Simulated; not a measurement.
# NMR shift of metallic Hf2Au from a Zeeman field

Wanted: spin susceptibility and spin part of the Knight shift of Hf2Au, from the response to a Zeeman field.

Program: an electronic-structure code. Level of theory: DFT, PBE, plane-wave PAW, default files (PAW set soft_2), collinear spin, scalar-relativistic. Results are calculated unless marked as measured.

### Step 1. Starting point

It takes space group I4/mmm (No. 139, tetragonal). Conventional cell: a = 3.231 Å, b = 3.231 Å, c = 11.606 Å, α = 90.00°, β = 90.00°, γ = 90.00°. Nearest to Au lie 8 Hf at 2.94 Å and 4 Au at 3.23 Å. Nearest to Hf lie 4 Au at 2.94 Å and 8 Hf at 3.10 to 3.23 Å. Farther neighbours are not listed.

The cell is an entry of the Crystallography Open Database; it need not be the form that is stable at ambient conditions.

### Step 2. Applying a field to the spins

A field acting on the spins alone polarises the electrons at the Fermi level, and through exchange the cores. The spin density that this leaves at a nucleus gives the contact field (2μ₀/3) μB ρ_s, and its ratio to B is the isotropic contact shift K; the spin-dipolar anisotropy is not included. The field, 300 T, is far above laboratory fields so that the moment stands clear of numerical noise; it splits the spins by 35 meV, against a smearing of 50 meV. The net moment comes from states near the Fermi level, so the mesh must be dense.

The input, input.yaml:

```yaml
crystal:
  lattice:
    - [-1.61545, 1.61545, 5.80285]
    - [1.61545, -1.61545, 5.80285]
    - [1.61545, 1.61545, -5.80285]
  atoms:
    - { symbol: Au, position: [0.0, 0.0, 0.0] }
    - { symbol: Hf, position: [0.66, 0.66, 0.0] }
    - { symbol: Hf, position: [0.34, 0.34, 0.0] }
kpoints:
  mp_grid: { grid: [19, 19, 19] }
scf:
  lower_state_search: "off"
  occupations: { method: fermi_dirac, width: 0.05 }
  convergence: { dr2_threshold: 1.0e-10 }
hamiltonian:
  xc: pbe
output:
  efg:
    contact_densities: true
    quadrupole_moments_barn: { Au: 0.547, Hf: 3.365 }
  forces: false
  dos: { de: 0.02 }
  write_density: true
  write_potential: true
  elf: true
  volumetric_format: npy
magnetization:
  spin_polarized: true
  magnetic_field: 300
```

The run is started by

```sh
$ dft run input.yaml --threads 4 --pin off --max-ram 8192MiB --backend cpu --events-out ev --progress --plain --runs-dir out
```

Numbers of over 12 decimals in the logs are rounded to 6 here.

The log of the run:

```text
[a pick of lines, long numbers rounded; other set-up, energy and force rows are left out]
Functional definition: PBE
Basis set: ecut = 420 eV, 1207 PW (Γ), FFT grids on a1−a2, a2, a1+a3
Symmetry: 16 space group operations
k-points: 550 of 6859
SCF iter   1: F=—  HF=-44646.564319 eV  |F-HF|=—  |Δ(HF+E_count)|=         —  Δρ=2.83e-1 (↑2.83e-1 ↓2.83e-1)  dr2=6.30e2  dr2_m=3.86e-4  M=0.073 μB ∫|m|=0.073 μB  β_m=1.00  ethr=3.10e-3  ⟨swp⟩=5.6  Hψ=148656  notcnv=0  defer=15
preconditioner: auto → Kerker (q_TF=auto, 2.801 Å⁻¹)  [metal: Δε(μ)=0.001 eV  Ē_g=18.850 eV  σ=0.050 eV  W_gap=0.00  n_scr=24 (ndim 8)  ℏωp=36.6 eV  f_vac=0.000  D(μ)=4.19/eV (n_scr^D=50)]
SCF iter   2: F=—  HF=-44597.265033 eV  |F-HF|=—  |Δ(HF+E_count)|=    4.93e1  Δρ=4.45e-2 (↑4.45e-2 ↓4.42e-2)  dr2=2.71e1  dr2_m=8.91e-5  M=0.047 μB ∫|m|=0.047 μB  β_m=0.30  ethr=3.10e-3  ⟨swp⟩=4.0  Hψ=125233  notcnv=0  defer=904
SCF iter   3: F=—  HF=-44595.198757 eV  |F-HF|=—  |Δ(HF+E_count)|=    2.07e0  Δρ=2.91e-2 (↑2.91e-2 ↓2.89e-2)  dr2=1.16e1  dr2_m=5.67e-5  M=0.043 μB ∫|m|=0.043 μB  β_m=0.30  ethr=3.10e-3  ⟨swp⟩=2.6  Hψ=90632  notcnv=0  defer=875
SCF iter   4: F=—  HF=-44593.884957 eV  |F-HF|=—  |Δ(HF+E_count)|=    1.31e0  Δρ=2.07e-2 (↑2.06e-2 ↓2.07e-2)  dr2=1.66e0  dr2_m=7.19e-5  M=0.029 μB ∫|m|=0.029 μB  β_m=0.30  ethr=3.10e-3  ⟨swp⟩=4.3  Hψ=113961  notcnv=0  defer=996
SCF iter   5: F=—  HF=-44590.248489 eV  |F-HF|=—  |Δ(HF+E_count)|=    3.64e0  Δρ=3.83e-2 (↑3.83e-2 ↓3.83e-2)  dr2=7.46e-1  dr2_m=7.10e-1  M=3.887 μB ∫|m|=3.887 μB  ethr=2.34e-3  ⟨swp⟩=2.1  Hψ=88414  notcnv=0  defer=1623
SCF iter   6: F=—  HF=-44592.649406 eV  |F-HF|=—  |Δ(HF+E_count)|=         —  Δρ=3.10e-2 (↑3.10e-2 ↓3.10e-2)  dr2=5.75e-1  dr2_m=4.44e-1  M=0.931 μB ∫|m|=0.972 μB  β_m=0.30  ethr=1.05e-3  ⟨swp⟩=2.9  Hψ=68327  notcnv=0  defer=1457
SCF iter   7: F=—  HF=-44592.874317 eV  |F-HF|=—  |Δ(HF+E_count)|=   2.25e-1  Δρ=2.48e-2 (↑2.48e-2 ↓2.41e-2)  dr2=2.23e-1  dr2_m=2.91e-1  M=0.583 μB ∫|m|=0.637 μB  β_m=0.30  ethr=8.09e-4  ⟨swp⟩=1.9  Hψ=53480  notcnv=0  defer=1380
SCF iter   8: F=—  HF=-44593.043853 eV  |F-HF|=—  |Δ(HF+E_count)|=   1.70e-1  Δρ=1.84e-2 (↑1.84e-2 ↓1.75e-2)  dr2=1.95e-2  dr2_m=1.74e-1  M=0.388 μB ∫|m|=0.445 μB  β_m=0.30  ethr=3.14e-4  ⟨swp⟩=2.7  Hψ=97681  notcnv=0  defer=1172
SCF iter   9: F=—  HF=-44593.172430 eV  |F-HF|=—  |Δ(HF+E_count)|=   1.29e-1  Δρ=1.36e-2 (↑1.36e-2 ↓1.33e-2)  dr2=6.60e-3  dr2_m=9.93e-2  M=0.273 μB ∫|m|=0.324 μB  β_m=0.30  ethr=2.74e-5  ⟨swp⟩=2.0  Hψ=97022  notcnv=0  defer=1482
SCF iter  10: F=—  HF=-44593.247117 eV  |F-HF|=—  |Δ(HF+E_count)|=   7.47e-2  Δρ=9.99e-3 (↑9.95e-3 ↓9.99e-3)  dr2=2.86e-3  dr2_m=5.49e-2  M=0.205 μB ∫|m|=0.248 μB  β_m=0.30  ethr=9.29e-6  ⟨swp⟩=2.0  Hψ=86369  notcnv=0  defer=1482
[...]
SCF iter  12: F=—  HF=-44593.343879 eV  |F-HF|=—  |Δ(HF+E_count)|=   5.47e-2  Δρ=6.68e-4 (↑6.68e-4 ↓5.93e-4)  dr2=5.41e-4  dr2_m=1.91e-4  M=0.040 μB ∫|m|=0.044 μB  β_m=0.82  ethr=3.48e-6  ⟨swp⟩=2.7  Hψ=91714  notcnv=0  defer=1482
SCF iter  13: F=—  HF=-44593.344221 eV  |F-HF|=—  |Δ(HF+E_count)|=         —  Δρ=2.40e-4 (↑2.15e-4 ↓2.40e-4)  dr2=1.52e-4  dr2_m=2.00e-5  M=0.022 μB ∫|m|=0.022 μB  β_m=0.82  ethr=7.62e-7  ⟨swp⟩=5.5  Hψ=116170  notcnv=0  defer=982
SCF iter  14: F=—  HF=-44593.344241 eV  |F-HF|=—  |Δ(HF+E_count)|=   2.00e-5  Δρ=1.13e-4 (↑9.46e-5 ↓1.13e-4)  dr2=4.00e-5  dr2_m=2.16e-6  M=0.025 μB ∫|m|=0.025 μB  β_m=0.74  ethr=2.15e-7  ⟨swp⟩=2.4  Hψ=91813  notcnv=0  defer=981
SCF iter  15: F=—  HF=-44593.344238 eV  |F-HF|=—  |Δ(HF+E_count)|=   3.63e-6  Δρ=6.65e-5 (↑5.89e-5 ↓6.65e-5)  dr2=2.34e-5  dr2_m=8.33e-7  M=0.025 μB ∫|m|=0.026 μB  β_m=0.68  ethr=5.64e-8  ⟨swp⟩=2.0  Hψ=83603  notcnv=0  defer=981
SCF iter  16: F=—  HF=-44593.344225 eV  |F-HF|=—  |Δ(HF+E_count)|=   1.28e-5  Δρ=2.67e-5 (↑2.54e-5 ↓2.67e-5)  dr2=5.98e-6  dr2_m=6.59e-8  M=0.026 μB ∫|m|=0.026 μB  β_m=0.72  ethr=3.30e-8  ⟨swp⟩=2.0  Hψ=68993  notcnv=0  defer=981
SCF iter  17: F=—  HF=-44593.344223 eV  |F-HF|=—  |Δ(HF+E_count)|=   1.77e-6  Δρ=7.06e-6 (↑6.99e-6 ↓7.06e-6)  dr2=3.31e-7  dr2_m=8.51e-9  M=0.027 μB ∫|m|=0.027 μB  β_m=0.81  ethr=8.42e-9  ⟨swp⟩=2.0  Hψ=55602  notcnv=0  defer=981
SCF iter  18: F=—  HF=-44593.344223 eV  |F-HF|=—  |Δ(HF+E_count)|=   6.56e-8  Δρ=2.50e-6 (↑2.50e-6 ↓1.92e-6)  dr2=8.59e-9  dr2_m=2.01e-9  M=0.027 μB ∫|m|=0.027 μB  β_m=0.90  ethr=4.66e-10  ⟨swp⟩=2.0  Hψ=56803  notcnv=0  defer=981
SCF iter  19: F=—  HF=-44593.344223 eV  |F-HF|=—  |Δ(HF+E_count)|=   5.52e-9  Δρ=4.09e-7 (↑4.09e-7 ↓3.53e-7)  dr2=1.52e-10  dr2_m=4.74e-11  M=0.027 μB ∫|m|=0.027 μB  β_m=0.95  ethr=1.21e-11  ⟨swp⟩=2.1  Hψ=78520  notcnv=0  defer=981
SCF iter  20: F=-44593.344223 eV  HF=-44593.344223 eV  |F-HF|=7.28e-12  |Δ(HF+E_count)|=  1.46e-10  Δρ=5.63e-8 (↑5.63e-8 ↓4.42e-8)  dr2=5.96e-12  dr2_m=4.92e-13  M=0.027 μB ∫|m|=0.027 μB  β_m=0.98  ethr=1.00e-12  ⟨swp⟩=6.7  Hψ=141575  notcnv=0
SCF iter  21: F=-44593.344223 eV  HF=-44593.344223 eV  |F-HF|=1.46e-11  |Δ(HF+E_count)|=  7.28e-12  Δρ=1.31e-8 (↑1.31e-8 ↓9.56e-9)  dr2=3.16e-13  dr2_m=1.53e-14  M=0.027 μB ∫|m|=0.027 μB  ethr=1.00e-12  ⟨swp⟩=2.0  Hψ=111707  notcnv=0
SCF converged after 21 iterations
Magnetization: 0.0268 μB (35.5134 up, 35.4866 down)
Absolute magnetization: 0.0269 μB (∫|ρ↑−ρ↓|, with the PAW one-centre terms)
Per-site moments (μB) at R_I (Å): [(0.00373462, 1.214424), (0.00462691, 1.214424), (0.00462691, 1.214424)]
Free energy (F): -44593.344223 eV
Fermi energy:    20.701552 eV
--- PAW observables at the nuclei: V_zz in 10²¹ V/m², potentials from the cell's mean, atoms counted from 1 ---
  atom   1  Au V_zz =   -22.193945   η = 0.0000   by run symmetry: allowed   C_q = -293.5460 MHz
            electrostatic potential = -16459.267982 V   contact ρ = 13078893.906095 e/Å³   contact ρ_s (e/Å³): all electrons +0.015344, valence +0.018481
  atom   2  Hf V_zz =    +2.357153   η = 0.0000   by run symmetry: allowed   C_q = +191.7906 MHz
            electrostatic potential = -14185.416305 V   contact ρ = 7528662.643483 e/Å³   contact ρ_s (e/Å³): all electrons +0.044086, valence +0.043041
  atom   3  Hf V_zz =    +2.357153   η = 0.0000   by run symmetry: allowed   C_q = +191.7906 MHz
            electrostatic potential = -14185.416305 V   contact ρ = 7528662.643483 e/Å³   contact ρ_s (e/Å³): all electrons +0.044086, valence +0.043041
--- Band table (eV; the first three rows and the last of 1100) ---
  k-point 0 ↑: bands = ["-85.6991", "-41.3340", "-41.2802", "-37.1070", "-37.1070", "-37.0774", "-10.2326", "-9.8943", "-9.8943", "-9.7779", "-9.6988", "-9.6988", "8.7124", "8.7220", "8.7220", "8.7238", "8.7292", "8.7325", "8.7382", "8.7382", "8.7508", "8.7553", "8.7553", "8.7702", "8.7702", "8.7739", "12.0756", "14.5708", "14.7587", "15.9719", "15.9719", "16.4228", "16.8721", "18.9489", "19.3411", "21.6241", "22.9612", "22.9612", "23.2682", "23.6418", "23.8485", "23.8485", "24.7377"]
  k-point 1 ↑: bands = ["-85.6990", "-41.3325", "-41.2801", "-37.1077", "-37.1077", "-37.0774", "-10.2285", "-9.9122", "-9.9045", "-9.7655", "-9.7120", "-9.7059", "8.7135", "8.7205", "8.7223", "8.7241", "8.7313", "8.7323", "8.7380", "8.7381", "8.7517", "8.7547", "8.7552", "8.7690", "8.7691", "8.7733", "12.1894", "14.6122", "14.8115", "15.8923", "15.9332", "16.3765", "17.0496", "19.0319", "19.2742", "21.6405", "22.4700", "22.9126", "23.1820", "23.8004", "23.8574", "24.0205", "25.0761"]
  k-point 2 ↑: bands = ["-85.6990", "-41.3280", "-41.2796", "-37.1098", "-37.1097", "-37.0772", "-10.2174", "-9.9495", "-9.9340", "-9.7491", "-9.7443", "-9.7266", "8.7165", "8.7185", "8.7233", "8.7244", "8.7318", "8.7351", "8.7370", "8.7378", "8.7537", "8.7542", "8.7549", "8.7659", "8.7660", "8.7716", "12.5224", "14.7360", "14.9605", "15.7353", "15.8301", "16.2385", "17.4847", "19.1075", "19.2548", "21.6758", "22.0021", "22.7814", "22.8021", "23.7118", "23.8910", "24.2558", "25.9340"]
  k-point 549 ↓: bands = ["-85.6634", "-41.2961", "-41.2440", "-37.0721", "-37.0713", "-37.0417", "-10.1410", "-9.8813", "-9.8559", "-9.7843", "-9.6696", "-9.6612", "8.7429", "8.7574", "8.7586", "8.7615", "8.7623", "8.7735", "8.7744", "8.7757", "8.7871", "8.7871", "8.7930", "8.8055", "8.8059", "8.8067", "13.0408", "14.5802", "14.6584", "14.9197", "16.0072", "16.0333", "16.4387", "19.5047", "20.2292", "21.0978", "22.0936", "22.1549", "23.7594", "24.5076", "25.0672", "25.9750", "26.1159"]
```

The job ended after 98 s (4 threads of Arm Neoverse V1, shared host; peak memory 1.8 GiB; 6.4 min of CPU time).

The moment is 0.0268 μB a cell, a spin susceptibility of 16.6 × 10⁻⁶ emu per mole of atoms. With 7.769 T for 1 e/Å³:

| site | nucleus | contact shift (ppm) | from valence states | rest (mostly cores) |
| --- | --- | --- | --- | --- |
| Au | 197Au | 397 | 479 | -81 |
| Hf | 177Hf | 1140 | 1110 | 27 |

The split depends on the files: semicore shells that they treat as valence count in the first part.

### Step 3. Is the response linear?

The shift is a ratio that holds only while the moment grows in step with the field, so the field is doubled.

input.yaml: that of step 2 with these lines changed.

```diff
@@ -22,9 +22,4 @@
   forces: false
-  dos: { de: 0.02 }
-  write_density: true
-  write_potential: true
-  elf: true
-  volumetric_format: npy
 magnetization:
   spin_polarized: true
-  magnetic_field: 300
+  magnetic_field: 600
```

The log of the run:

```text
[a pick of lines, long numbers rounded; other set-up, energy and force rows are left out]
[...]
Basis set: ecut = 420 eV, 1207 PW (Γ), FFT grids on a1+a3, a2+a3, a3
[... 1 set-up line as in the run before ...]
k-points: 550 of 6859
[...]
SCF converged after 21 iterations
Magnetization: 0.0529 μB (35.5265 up, 35.4735 down)
Absolute magnetization: 0.0531 μB (∫|ρ↑−ρ↓|, with the PAW one-centre terms)
Per-site moments (μB) at R_I (Å): [(0.00738423, 1.214424), (0.00915773, 1.214424), (0.00915773, 1.214424)]
Free energy (F): -44593.344912 eV
Fermi energy:    20.703038 eV
[...]
atom   1  Au V_zz =   -22.162291   η = 0.0000   by run symmetry: allowed   C_q = -293.1274 MHz
[...]
atom   2  Hf V_zz =    +2.341438   η = 0.0000   by run symmetry: allowed   C_q = +190.5119 MHz
[...]
atom   3  Hf V_zz =    +2.341438   η = 0.0000   by run symmetry: allowed   C_q = +190.5119 MHz
[...]
```

Wall time 78 s (4 threads); peak memory 1.8 GiB; 5 min of CPU time.

The moment goes from 0.0268 to 0.0529 μB, a factor of 1.97, and the shift of Au from 397 to 390 ppm. The response is linear on all sites, to 3 % of the larger of shift and valence part or 3 ppm; the largest move is -8 ppm, on Au.

### Step 4. Other settings

Each row names what differs in the settings from the first run, the PAW files staying the same unless named (PBE, default files (PAW set soft_2), mesh 19×19×19, fermi dirac smearing of 0.05 eV, cutoff 420 eV, 300 T). Shifts in ppm; times on 4 threads of Arm Neoverse V1, shared host.

```csv
run,time,χ_s (10⁻⁶ emu/mol),Au,Hf
first run,98 s,16.6,397,1140
mesh 7×7×7,7.2 s,17.7,891,522
mesh 10×10×10,16 s,13.3,169,1580
volume × 1.040,80 s,16.3,213,1050
```

### Step 5. Summary of results

| Item | Value |
| --- | --- |
| 197Au contact shift | 397 ppm |
| 177Hf contact shift | 1140 ppm |
| spin susceptibility | 16.6 × 10⁻⁶ emu per mole of atoms |

What this shows: The spin part of the Knight shift is 397 ppm on Au and 1140 ppm on Hf in the first run. For its size, with shifts under 60 ppm counted as 60, Au moves most with the settings. No row of the table has a finer mesh on this cell, so the value may still hold a sampling error; the coarser mesh 10×10×10 differs by -57 % on Au. Over the rows of this table on the first cell the shift spans 169 to 891 ppm on Au and 522 to 1580 ppm on Hf. 1 further run of this session (failed, refused or on trial settings) is not shown. The orbital shift is left out; on d- and f-block metals such as Au and Hf it can be large. Spin-orbit coupling is missing.

[Logs are printed without paths, hosts, clocks, repeated set-up lines and the standing remarks that a program may print on its own settings, such as how far it seeks lower states.]

[Hosts, paths, dates, database ids (printed as entryN), source tags and the programs' standing remarks are cut or masked in the printed files.]
